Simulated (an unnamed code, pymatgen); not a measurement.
# LaB6: is the PBE cell converged?, part 2 of 2

A determination of LaB6 (Kristallografiya 31 803 1986; from the Crystallography Open Database) has the symmetry Pm-3m by its coordinates and, in the standard setting, a = 4.1570 Å; the temperature isn't stated. No second independent entry passed a screen for date, conditions and known doubts. An edge of 4.157 Å at 300 K is reported in arxiv:2008.00057. The calculations give a static lattice, without the thermal and zero-point expansion that the measured cell holds, so a cell somewhat smaller than measured can be the better one. Before PBE is judged against this, how far do numerical settings move its result?

Plane-wave DFT relaxations.

So far. Step 5 (PBE, k-mesh 10×10×10): PBE, k-mesh 10×10×10: volume error -0.2 %, against -0.2 % for PBE; the edges move by 0.01 % at most. Step 6 (PBE, norm-conserving): PBE, norm-conserving: volume error -0.2 %, against -0.2 % for PBE; the edges move by 0.00 % at most.

## (7) LDA-D4, varied settings

Level of this step: DFT, LDA-D4, plane waves, PAW files of the set soft_1, scalar-relativistic, no spin, cell and ions relaxed at zero pressure, no thermal or zero-point expansion; changed: ; PAW set soft_1 (unnamed code).

The next run changes the settings shown in the input.

The input, input.yaml:

```yaml
crystal:
  lattice:
    - [4.15706, 0.0, 0.0]
    - [0.0, 4.15706, 0.0]
    - [0.0, 0.0, 4.15706]
  atoms:
    - { symbol: La, position: [0.0, 0.0, 0.0] }
    - { symbol: B, position: [0.19853, 0.5, 0.5] }
    - { symbol: B, position: [0.5, 0.19853, 0.5] }
    - { symbol: B, position: [0.80147, 0.5, 0.5] }
    - { symbol: B, position: [0.5, 0.80147, 0.5] }
    - { symbol: B, position: [0.5, 0.5, 0.19853] }
    - { symbol: B, position: [0.5, 0.5, 0.80147] }
kpoints:
  mp_grid: { grid: [8, 8, 8] }
scf:
  occupations: { method: fermi_dirac, width: 0.05 }
  max_iter: 80
hamiltonian:
  xc: lda
  pseudopotentials: { kind: paw, paw: { folder: soft_1 }, xc_functional: pbe }
  dispersion: d4
relax:
  f_tol: 0.01
  max_steps: 30
  cell: { stress_tol: 0.02 }
output:
  forces: true
  stress: true
```

On the command line:

```
$ dft run input.yaml --threads 4 --pin off --max-ram 10240MiB --backend cpu --events-out ev --progress --plain --runs-dir out
```

Numbers of over 12 decimals in the logs are rounded to 6 here.

Output:

```text
Warning: the engine holds no damping parameters fitted to this dispersion correction and functional, so the run takes those fitted to pbe (hamiltonian.dispersion, under Limitations)
[...]
Crystal: 7 atoms, lattice volume = 71.839 Å³
Basis set: ecut = 420 eV, 1365 PW (Γ)
Bands: 22, of which v1, the nominal top of the filled ones, is band 15 counted from 1 (14 counted from 0)
Symmetry: 48 space group operations
[...]
k-points: 35 of 512
[...]
SCF iter   1: F=—  HF=-6983.091908 eV  |F-HF|=—  |Δ(HF+E_count)|=         —  Δρ=7.13e-2  dr2=7.15e0  ethr=3.10e-3  ⟨swp⟩=5.7  Hψ=3777  notcnv=0
[...]
SCF iter   8: F=-6980.820422 eV  HF=-6980.820422 eV  |F-HF|=4.59e-9  |Δ(HF+E_count)|=   7.81e-8  Δρ=2.87e-6  dr2=9.23e-9  ethr=3.45e-10  ⟨swp⟩=4.0  Hψ=2436  notcnv=0
SCF 1 converged in 8 iterations: F = -6980.820422 eV  dr2 = 9.23e-9
[...]
relax step   1: F+E_penalty+E_count = -6980.82042155 eV  Δ(F+E_penalty+E_count) = +0.000e0 eV  max|allowed force component| = 4.888e-1 eV/Å  Δτ_max = 0.0000 Å  P = -12.144 GPa  Ω = 71.839 Å³  (8 SCF iters, dr2 threshold 1.00e-7 eV, accepted)
[...]
relax step   2: F+E_penalty+E_count = -6980.99282501 eV  Δ(F+E_penalty+E_count) = -1.724e-1 eV  max|allowed force component| = 5.146e-1 eV/Å  Δτ_max = 0.0023 Å  P = -3.815 GPa  Ω = 68.381 Å³  energy of the carried Pulay correction = +3.562e-3 eV  (6 SCF iters, dr2 threshold 7.00e-7 eV, accepted)
[...]
relax step   5: F+E_penalty+E_count = -6981.01921236 eV  Δ(F+E_penalty+E_count) = +9.476e-6 eV  max|allowed force component| = 6.564e-4 eV/Å  Δτ_max = 0.0001 Å  P = -0.002 GPa  Ω = 67.144 Å³  energy of the carried Pulay correction = +4.879e-3 eV  (4 SCF iters, dr2 threshold 2.17e-9 eV, accepted)
[...]
relax step   8: F+E_penalty+E_count = -6981.01560567 eV  Δ(F+E_penalty+E_count) = +3.213e-5 eV  max|allowed force component| = 1.132e-4 eV/Å  Δτ_max = 0.0000 Å  P = -0.001 GPa  Ω = 67.114 Å³  stress off target by 8.79e-4 GPa  SCF on the basis re-selected at this cell (its energy is not comparable with the rows above)  (4 SCF iters)
[...]
SCF converged after 4 iterations
Free energy (F): -6981.015606 eV
[...]
Internal energy: -6981.009782 eV  (E = F + TS)
E sigma→0 (E₀):  -6981.012694 eV
Entropy (-TS):   -0.005824 eV (-0.832 meV/atom)
Fermi energy:    12.590424 eV
[...]
--- Forces (eV/Å), atoms counted from 1 ---
  atom   1  La    -0.00000000     0.00000000    -0.00000000
  atom   2  B      0.00011324     0.00000000    -0.00000000
  atom   3  B     -0.00000000     0.00011324    -0.00000000
  atom   4  B     -0.00011324    -0.00000000     0.00000000
  atom   5  B      0.00000000    -0.00011324     0.00000000
  atom   6  B      0.00000000     0.00000000     0.00011324
  atom   7  B     -0.00000000    -0.00000000    -0.00011324
  max |Σ_I F_I| component: 4.63e-18 eV/Å
--- Stress (GPa, compression-positive) ---
       -0.000879       0.000000       0.000000
        0.000000      -0.000879      -0.000000
        0.000000      -0.000000      -0.000879
  P = ⅓ Tr σ = -0.0009 GPa (-0.009 kbar)
--- Relaxed structure (6 steps of the walk, 6 accepted, 2 SCFs on fresh bases) ---
[...]
cell:  # Å, volume = 67.1139 Å³
    - [4.063849, 0, 0]
    - [0, 4.063849, 0.0]
    - [0, 0.0, 4.063849]
  atoms:
    - { symbol: La, position: [1.1922735751962158e-19, 0, 0] }
    - { symbol: B, position: [0.199543, 0.5, 0.5] }
    - { symbol: B, position: [0.5, 0.199543, 0.5] }
    - { symbol: B, position: [0.800457, 0.5, 0.5] }
    - { symbol: B, position: [0.5, 0.800457, 0.5] }
    - { symbol: B, position: [0.5, 0.5, 0.199543] }
    - { symbol: B, position: [0.5, 0.5, 0.800457] }
```

It took 6.2 s on 4 threads of Intel Xeon Platinum 8375C at 2.90GHz (Ice Lake), shared host; peak memory 0.51 GiB; 22 s of CPU time.

The PAW files were generated with PBE; the program regenerates their frozen core and local potential for this functional.

The run finished. A setting was moved off its sound value on purpose, so it serves as a test and not as the result.

The fault put into the input: dispersion added to a functional that already overbinds.

Cell at the end: a = 4.064 Å, against 4.154 Å for PBE.

LDA already mimics and overshoots short-range attraction, so a dispersion term counts it twice. The cure is to pair dispersion with a GGA or meta-GGA that was fitted with it.

## (8) Side by side

```csv
run,Δa (%),ΔV (%),largest atom shift from the start (Å),wall time
PBE,-0.06,-0.2,0.005,6.7 s
"PBE, k-mesh 6×6×6",-0.06,-0.2,0.005,2.6 s
"PBE, cutoff 600 eV",-0.06,-0.2,0.005,6.5 s
"PBE, k-mesh 10×10×10",-0.05,-0.2,0.005,7.1 s
"PBE, norm-conserving",-0.06,-0.2,0.006,21 s
```

Shifts are changes of fractional coordinates times the final cell. The unnamed code times are on 4 threads of Intel Xeon Platinum 8375C at 2.90GHz (Ice Lake), shared host.

## (9) Summary of results

- measured volume: 10.262 Å³ an atom
- PBE, base settings: 10.244 Å³ an atom (-0.2 %)
- range over the runs of the table: -0.2 to -0.2 %

What this shows: Among the runs of the table, settings move the PBE volume by 0.0 points at most (PBE, k-mesh 10×10×10) and single edges by 0.01 %, against a volume error of -0.2 % in the base run. A denser mesh and a higher cutoff move no edge by more than 0.01 %. Thermal and zero-point motion add to the measured volume, from a few tenths of a percent in stiff or open networks to a few percent in soft salts, soft metals and crystals of the lightest elements. A static lattice lacks it, so the fair target lies below the measured volume, by an amount that wasn't calculated. The series held 15 more runs that this account leaves out, of which 4 used unsound settings on purpose. Their results may lie outside the ranges given here.

[Logs are printed without paths, hosts, clocks, repeated set-up lines and the standing remarks that a program may print on its own settings, such as how far it seeks lower states.]

[Hosts, paths, dates, database ids (printed as entryN), source tags and the programs' standing remarks are cut or masked in the printed files.]

[Quantum ESPRESSO's closing line is left out.]
